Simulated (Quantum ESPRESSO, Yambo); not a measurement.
# Excitons of RbCl (Pm-3m): kernels and approximations, part 3 of 3

Wanted: excitons and ε₂ of RbCl (Pm-3m), with cost.

Quantum ESPRESSO 7.5 and Yambo 5.3.0; LDA and many-body steps on it, plane waves. Known limits of the many-body steps: not at the basis limit; no spin-orbit coupling; coarse k mesh; bindings not settled in the k mesh.

So far. Step 10 (Finite momentum (q 3)): The lowest state lies at 6.857 eV.

## 12. Window without empty bands

Level of this step: Bethe-Salpeter equation on LDA with a scissors shift, plane waves, norm-conserving pseudopotentials (Yambo).

bse10.in reads:

```
optics
bss
bse
em1s
dipoles
rim_cut
RandQpts= 1000000
RandGvec= 1 RL
Chimod= "HARTREE"
BSKmod= "SEX"
BSEmod= "resonant"
BSSmod= "d"
BSENGexx= 30 Ry
BSENGBlk= 6 Ry
% BSEQptR
 1 | 1 |
%
% BSEBands
 7 | 8 |
%
% BEnRange
 0 | 11 | eV
%
% BDmRange
 0.1 | 0.1 | eV
%
BEnSteps= 111
% BLongDir
 1 | 0 | 0 |
%
% BndsRnXs
 1 | 72 |
%
NGsBlkXs= 6 Ry
% LongDrXs
 1 | 1 | 1 |
%
% KfnQP_E
 3.094 | 1.0 | 1.0 |
%
WRbsWF
```

Run with:

```console
> OMP_NUM_THREADS=1 mpirun -n 4 yambo -F bse10.in -J bse10,bse3_W -C bse10 > bse10.log
```

The program printed:

```text
 Yambo, version 5.3.0

 [02] CORE Variables Setup
 =========================

  [... cell, symmetries and grids as in the set-up ...]

  [02.05] Energies & Occupations
  ==============================

  [X] === General ===
  [X] Electronic Temperature                        :  0.000000  0.000000 [eV K]
  [X] Bosonic    Temperature                        :  0.000000  0.000000 [eV K]
  [X] Finite Temperature mode                       : no
  [X] El. density                                   :  0.26240E+24 [cm-3]
  [X] Fermi Level                                   :  2.403664 [eV]

  [X] === Gaps and Widths ===
  [X] Conduction Band Min                           :  4.523523 [eV]
  [X] Valence Band Max                              :  0.000000 [eV]
  [X] Filled Bands                                  :   8
  [X] Empty Bands                                   :    9  146
  [X] Direct Gap                                    :  4.620108 [eV]
  [X] Direct Gap localized at k                     :  1
  [X] Indirect Gap                                  :  4.523523 [eV]
  [X] Indirect Gap between kpts                     :   6   1
  [X] Last valence band width                       :  1.274459 [eV]
  [X] 1st conduction band width                     :  4.785689 [eV]

 [03] Transferred momenta grid and indexing
 ==========================================

 IBZ Q-points                                      :  10
 BZ  Q-points                                      :   64

 K/Q-points units:
 rlu = crystal or reduced units; cc = cartesian coordinates; iku = interal k-units

 Q [ 1]         [rlu]:  0.000000  0.000000  0.000000
 Q [ 2]         [rlu]:  0.000000  0.000000  0.250000
 Q [ 3]         [rlu]:  0.000000  0.000000 -0.500000
[...]
[K+QP] Bosonic    Temperature                     :  0.000000  0.000000 [eV K]
  [K+QP] Finite Temperature mode                    : no
  [K+QP] El. density                                :  0.26240E+24 [cm-3]
  [K+QP] Fermi Level                                :  0.000000 [eV]

  [K+QP] === Gaps and Widths ===
  [K+QP] Conduction Band Min                        :  4.523523 [eV]
  [K+QP] Valence Band Max                           :  0.000000 [eV]
  [K+QP] Filled Bands                               :   8
  [K+QP] Empty Bands                                :    9  146
  [K+QP] Direct Gap                                 :  4.620108 [eV]
  [K+QP] Direct Gap localized at k                  :  1
  [K+QP] Indirect Gap                               :  4.523523 [eV]
  [K+QP] Indirect Gap between kpts                  :   6   1
  [K+QP] Last valence band width                    :  1.274459 [eV]
  [K+QP] 1st conduction band width                  :  4.785689 [eV]

  [coarse-grid] Minimum Bare Gap        [ev]:  4.523523
  [coarse-grid] Minimum Gap Correction  [ev]:  0.000000

  Eqp @ K [ 1]
  -24.48479 -12.32794  -8.39288  -8.39288  -8.39288  -0.09658  -0.09658  -0.09658
    4.52352   5.92770   5.92770  10.82938  10.82938  10.82938  13.67589  13.67589
  Eqp @ K [ 2]
  -24.46620 -12.33985  -8.51570  -8.35602  -8.35602  -0.95487  -0.15351  -0.15351
[...]
Eqp @ K [ 3]
[...]
Eqp @ K [ 8]
[...]
Eqp @ K [ 9]
[...]
7.20402   8.05742   8.71266   8.71266  10.68984  10.68984  13.21565  13.29220
    9.30921   9.30921   9.30921   9.53342   9.53342   9.53342  13.40076  13.40076

 [06] Dipoles
 ============

  [06.01] Setup: observables and procedures
  =========================================

  [WARNING] [r,Vnl^pseudo] included in position and velocity dipoles.

  [WARNING] In case H contains other non local terms, these are neglected

 [07] Static Dielectric Matrix
 =============================

[ERROR] STOP signal received while in[08.01.01] Transition pre-analysis @q1
[ERROR] The whole BSE has zero dimension !
```

The run stopped with an error.

The program's words: [ERROR] STOP signal received while in[08.01.01] Transition pre-analysis @q1 [ERROR] The whole BSE has zero dimension !

The fault put into this input: window without empty bands.

## 13. Empty states on the mesh, 6×6×6 mesh, 43 bands

This step: Quantum ESPRESSO 7.5; DFT, LDA, plane waves, norm-conserving pseudopotentials.

pw.in reads:

```
&control
  calculation = 'nscf'
  prefix = 'x'
  outdir = 'o'
  pseudo_dir = 'pseudo'
/
&system
  ibrav = 0
  nat = 2
  ntyp = 2
  ecutwfc = 48.0
  nbnd = 43
  force_symmorphic = .true.
/
&electrons
  conv_thr = 1e-9
  electron_maxstep = 80
  diago_full_acc = .true.
  diago_thr_init = 5e-6
/
ATOMIC_SPECIES
  Rb 85.468 Rb.upf
  Cl 35.45 Cl.upf
CELL_PARAMETERS angstrom
  3.9359705100 0.0000000000 0.0000000000
  0.0000000000 3.9359705100 0.0000000000
  0.0000000000 0.0000000000 3.9359705100
ATOMIC_POSITIONS crystal
  Rb 0.0000000000 0.0000000000 0.0000000000
  Cl 0.5000000000 0.5000000000 0.5000000000
K_POINTS automatic
  6 6 6 0 0 0
```

Run with:

```console
> OMP_NUM_THREADS=1 mpirun -n 4 pw.x -nk 4 -in pw.in > pw.out
```

The program printed:

```text
[banner, memory and clock lines left out]
Program PWSCF v.7.5 starts

     Atomic positions and unit cell read from directory:
     o/x.save/

     Message from routine setup:
     using ibrav=0 with symmetry is DISCOURAGED, use correct ibrav instead

     G-vector sticks info

     bravais-lattice index     =            0
     lattice parameter (alat)  =       7.4379  a.u.
     unit-cell volume          =     411.4832 (a.u.)^3
     number of atoms/cell      =            2
     number of atomic types    =            2
     number of electrons       =        16.00
[...]
37.3228  39.0367  39.0367

          k = 0.0000 0.0000 0.1667 (  2305 PWs)   bands (ev):

[...]
38.1246  38.1246  38.2161

          k = 0.0000 0.0000 0.3333 (  2316 PWs)   bands (ev):

[...]
24.1235  24.4860  24.4860  28.0051  29.7315  29.8952  29.8952  29.9860
    30.9751  31.2732  31.2732  34.0803  34.3079  34.3079  35.1886  36.3835
    37.3293  37.3293  37.4792

          k = 0.0000 0.0000-0.5000 (  2360 PWs)   bands (ev):

     [... further k-points ...]

     highest occupied, lowest unoccupied level (ev):     2.4037    6.9272

     XML data file, pseudopotentials, collected wavefunctions
```

It took 4.2 s on 4 MPI ranks; peak memory 0.25 GiB.

This step gave:

- gap: 4.524 eV
- k of the valence top: 0, -0.5, -0.5
- k of the conduction bottom: 0, 0, 0
- least direct gap: 4.620 eV
- k points computed: 20
- lowest point of the top converged band, above the valence top: 34.40 eV

On this mesh the gap is 4.524 eV.

## 14. Conversion and set-up

This step: Yambo 5.3.0; conversion and set-up on LDA, plane waves, norm-conserving pseudopotentials.

Run with:

```console
> (cd o/x.save; p2y > p2y.log; mv SAVE ../..); yambo > setup.log
```

The program printed:

```text
 Yambo, version 5.3.0

 [02] CORE Variables Setup
 =========================

  [02.01] Unit cells
  ==================

  Cell kind             :  CUB
  Atoms in the cell     :  Rb  Cl
  number of Rb atoms    :  1
  number of Cl atoms    :  1

  List of atomic masses
  Mass of Rb    :  85.46800
  Mass of Cl    :  35.45000

  List of atomic coordinates    : [cc]
  Rb1       :  0.000000  0.000000  0.000000  order 1
  Cl1       :  3.718953  3.718953  3.718953  order 2

  Alat factors          :  7.437906  7.437906  7.437906 [a.u.]
  Direct lattice volume :  411.4832 [a.u.]
[...]
K/Q-points units:
 rlu = crystal or reduced units; cc = cartesian coordinates; iku = interal k-units

 Q [ 1]         [rlu]:  0.000000  0.000000  0.000000
 Q [ 2]         [rlu]:  0.000000  0.000000  0.166667
 Q [ 3]         [rlu]:  0.000000  0.000000  0.333333
[...]
Q [ 8]         [rlu]:  0.000000  0.333333  0.333333
 Q [ 9]         [rlu]:  0.000000  0.333333 -0.500000
 Q [10]         [rlu]:  0.000000 -0.500000 -0.500000
     [... 8 further rows ...]
 Q [19]         [rlu]:  0.333333 -0.500000 -0.500000
 Q [20]         [rlu]: -0.500000 -0.500000 -0.500000

  [03.01] X indexes
  =================

   [03.01.01] Sigma indexes
   ========================

 [06] Game Over & Game summary
```

## 15. k mesh (6×6×6)

This step: Bethe-Salpeter equation on LDA with a scissors shift, plane waves, norm-conserving pseudopotentials.

bse12.in, as its differences from bse10.in of step 12:

```diff
@@ -13,3 +13,3 @@
 BSENGexx= 30 Ry
-BSENGBlk= 6 Ry
+BSENGBlk= 4 Ry
 % BSEQptR
@@ -18,3 +18,3 @@
 % BSEBands
- 7 | 8 |
+ 6 | 14 |
 %
@@ -31,5 +31,5 @@
 % BndsRnXs
- 1 | 72 |
+ 1 | 43 |
 %
-NGsBlkXs= 6 Ry
+NGsBlkXs= 4 Ry
 % LongDrXs
```

Run with:

```console
> OMP_NUM_THREADS=1 mpirun -n 4 yambo -F bse12.in -J bse12 -C bse12 > bse12.log
```

The program printed:

```text
 Yambo, version 5.3.0

 [02] CORE Variables Setup
 =========================

  [... cell, symmetries and grids as in the set-up ...]

  [02.05] Energies & Occupations
  ==============================

  [X] === General ===
  [X] Electronic Temperature                        :  0.000000  0.000000 [eV K]
  [X] Bosonic    Temperature                        :  0.000000  0.000000 [eV K]
  [X] Finite Temperature mode                       : no
  [X] El. density                                   :  0.26240E+24 [cm-3]
[...]
[08.01.04] Independent Particles properties @q1
   ===============================================

   ==========================================================

   [BSE] Exchange components :  1213
   [BSE] Correlation components :   81  301

    [08.01.05.01] Screened interaction header I/O
    =============================================

    [08.01.05.02] Main kernel loop
    ==============================

    [08.01.05.03] Wave-Function Phases
    ==================================

    [BSE] WF phases found       :  53.76157 [o/o]

   [08.01.06] BSE solver(s) @q1
   ============================

   [08.01.07] Diago Solver @q1
   ===========================

 [11] Game Over & Game summary
```

This step gave:

```yaml
transitions_in_the_window: 3888
direct_gap_of_the_transition_levels: 7.714 eV
lowest_state: 6.989 eV
first_strong_exciton_over_a_fiftieth_of_the_strongest_listed: 6.989 eV
binding_of_the_lowest_state_below_the_direct_gap: 0.7250 eV
coulomb_term_of_one_mesh_cell: 0.6680 eV
```

The binding is 1.1 times the screened Coulomb term of one mesh cell (0.67 eV), so it is not shown settled.

The lowest state lies at 6.989 eV, 0.725 eV under the direct gap.

Field along x; broadening 0.1 eV; transition window only. Limits: finite bands, cutoff and mesh; no spin-orbit coupling; exciton not shown settled in the k mesh. The ε₂ by photon energy; read off at these points:

```tsv
photon energy (eV)	BSE	no electron-hole interaction
0.00	0.00640	0.00423
0.30	0.00687	0.00447
0.60	0.00739	0.00473
0.90	0.00797	0.00502
1.20	0.00864	0.00534
1.50	0.00939	0.00569
1.80	0.0102	0.00607
2.10	0.0112	0.00650
2.40	0.0124	0.00697
2.70	0.0137	0.00750
3.00	0.0153	0.00810
3.30	0.0172	0.00877
3.60	0.0195	0.00954
3.90	0.0224	0.0104
4.20	0.0260	0.0114
4.50	0.0306	0.0126
4.80	0.0368	0.0140
5.10	0.0454	0.0156
5.40	0.0579	0.0176
5.60	0.0699	0.0192
5.90	0.0982	0.0220
6.20	0.155	0.0257
6.50	0.312	0.0307
6.80	1.28	0.0379
7.00	5.28	0.0453
7.10	2.67	0.0505
7.40	2.61	0.0846
7.50	5.83	0.119
7.70	2.11	0.403
8.00	2.22	0.167
8.20	4.69	0.287
8.30	2.90	0.547
8.60	3.05	0.472
8.90	6.46	1.35
9.20	1.92	1.11
9.50	1.40	1.27
9.80	1.75	2.58
10.10	2.04	4.73
10.40	1.77	4.21
10.70	2.00	3.38
10.90	3.16	6.33
11.00	2.23	5.35
```

## 16. The runs together

```tsv
run	mesh	transitions	broadening (eV)	direct gap (eV)	lowest state (eV)	binding (eV)	mesh cell's term (eV)	tallest peak (eV)	height
excitons	4×4×4	1152	0.1	7.714	6.761	0.954	0.993	7.80	9.97
levels from G0W0	4×4×4	1152	0.1	7.714	6.765	0.949	0.993	7.90	10.1
triplet (no exchange term)	4×4×4	1152	0.1	7.714	6.701	1.013	0.993	-	-
beyond Tamm-Dancoff	4×4×4	1152	0.1	7.714	6.759	0.955	0.993	7.80	9.82
finite momentum (q 2)	4×4×4	1152	0.1	-	6.808	-	-	9.10	5.31
finite momentum (q 3)	4×4×4	1152	0.1	-	6.857	-	-	-	-
RPA with local fields (no direct term)	4×4×4	1152	0.1	7.714	-	-	-	10.50	4.09
k mesh (6×6×6)	6×6×6	3888	0.1	7.714	6.989	0.725	0.668	8.90	6.46
```

## 17. Summary of results

```
excitons                               : lowest state 6.761 eV (not settled in the k mesh)
levels from G0W0                       : lowest state 6.765 eV (not settled in the k mesh)
triplet (no exchange term)             : lowest state 6.701 eV (not settled in the k mesh)
beyond Tamm-Dancoff                    : lowest state 6.759 eV (not settled in the k mesh)
finite momentum (q 2)                  : lowest state 6.808 eV (not settled in the k mesh)
finite momentum (q 3)                  : lowest state 6.857 eV (not settled in the k mesh)
RPA with local fields (no direct term) : tallest peak 10.5 eV
k mesh (6×6×6)                         : lowest state 6.989 eV (not settled in the k mesh)
```

What this shows: On the 4×4×4 mesh the lowest exciton lies at 6.761 eV, 0.954 eV below the direct gap; one cell of the mesh carries a screened Coulomb term of 0.99 eV, so this binding is not shown settled. Levels from G0W0, against «excitons (4×4×4)»: the lowest state stays within 0.01 eV (keys changed: BEnRange, BEnSteps and KfnQP_E). Triplet (no exchange term), against «excitons (4×4×4)»: the lowest state moves by −0.059 eV (keys changed: BSENGexx, BEnRange and BEnSteps). Triplets are dark. Beyond Tamm-Dancoff, against «excitons (4×4×4)»: the lowest state stays within 0.01 eV (keys changed: BSEmod, BEnRange and BEnSteps). Finite momentum (q 2), against «excitons (4×4×4)»: the lowest state moves by +0.047 eV (keys changed: BSEQptR, BEnRange and BEnSteps). Finite momentum (q 3), against «excitons (4×4×4)»: the lowest state moves by +0.097 eV (keys changed: BSEQptR, BEnRange and BEnSteps). RPA with local fields (no direct term), against «excitons (4×4×4)»: the tallest peak goes from 7.80 eV to 10.50 eV (keys changed: BSKmod, BSSmod and BSHayTrs). k mesh (6×6×6), against «excitons (4×4×4)»: the lowest state moves by +0.229 eV (keys changed: BndsRnXs, NGsBlkXs, BSENGBlk, BEnRange, BEnSteps and the mesh). A rigid shift treats all transitions alike. In the G0W0 table the openings from the upper filled bands to the empty bands at the same k run from +3.04 to +3.96 eV (median +3.35), where the shift is +3.09 eV, so peaks stand off by such differences. Lines within a few meV of each other can be one level split by numerical noise, or distinct levels. Screening is static and electronic alone, and only transitions inside the band window count. The 4×4×4 mesh is coarse for this cell, which bears on the long-range parts of exchange and screening. The many-body steps are scalar-relativistic: spin-orbit coupling is not in them.

[Paths, hosts, dates, memory and timing lines, banners, echoed tables and standing remarks are left out of the program output.]

[Logs are printed without paths, hosts, clocks, repeated set-up lines and the standing remarks that a program may print on its own settings, such as how far it seeks lower states.]

[Runs of the session that timed out or met a known fault of the program may be left out.]

[Hosts, paths, dates, database ids (printed as entryN), source tags and the programs' standing remarks are cut or masked in the printed files.]
